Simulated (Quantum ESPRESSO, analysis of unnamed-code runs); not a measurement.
Entries from a set of simulations; values are calculated unless marked as measured.

**MgH2 (Pbcn):F_H (+1), modes by finite differences (Quantum ESPRESSO)**

The cell holds 96 atoms: 32 Mg, 63 H and 1 F. Its edges and angles: a = 8.840 Å, b = 10.676 Å, c = 9.680 Å, α = 90.0°, β = 90.0°, γ = 90.0°. It derives from MgH2. Nearest the centre at fractional (0.635, 0.447, 0.539): F68 at 0.02 Å, Mg62 at 1.95 Å, Mg49 at 1.95 Å, Mg87 at 1.98 Å, H81 at 2.48 Å, H65 at 2.63 Å, H84 at 2.69 Å, H96 at 2.70 Å. The cell carries charge +1.

- method: Quantum ESPRESSO plane-wave DFT, LDA, GBRV 1.5 LDA potentials; relaxation of all atoms of a defect supercell at fixed charge in a uniform background (and 2 further levels or steps)
- program: Quantum ESPRESSO 7.5 and analysis of the unnamed code runs 0.2.0
- settings of one run: cutoff 612.256 eV, 203 bands, valence F: 7.0, Mg: 10.0, H: 1.0 e, potential kinds F: us, Mg: us, H: us, LDA form PZ81
- cost: 25 runs, 46 min in all on 4 MPI ranks of Arm Neoverse V1, shared host (the runs of this entry)
- notes: The cell carries charge +1 in a uniform background. Limits: harmonic modes at zero temperature, one cell at the zone centre, and LDA’s own bond lengths, which move frequencies by a few per cent; hydrogen in a bridge or a short hydrogen bond is strongly anharmonic, and modes on the outer displaced atoms depend on the cut.
- atoms displaced: 4
- highest modes: 478, 390, 373, 301 cm⁻¹
- highest mode lies on: F68, share 0.69

The highest mode lies at 478 cm⁻¹, with a share of 0.69 on F68. In the relaxed cell the nearest neighbours of F68 are Mg62 at 1.93 Å, Mg49 at 1.96 Å and Mg87 at 1.99 Å.

[Hosts, paths, dates, database ids (printed as entryN), source tags and the programs' standing remarks are cut or masked in the printed files.]
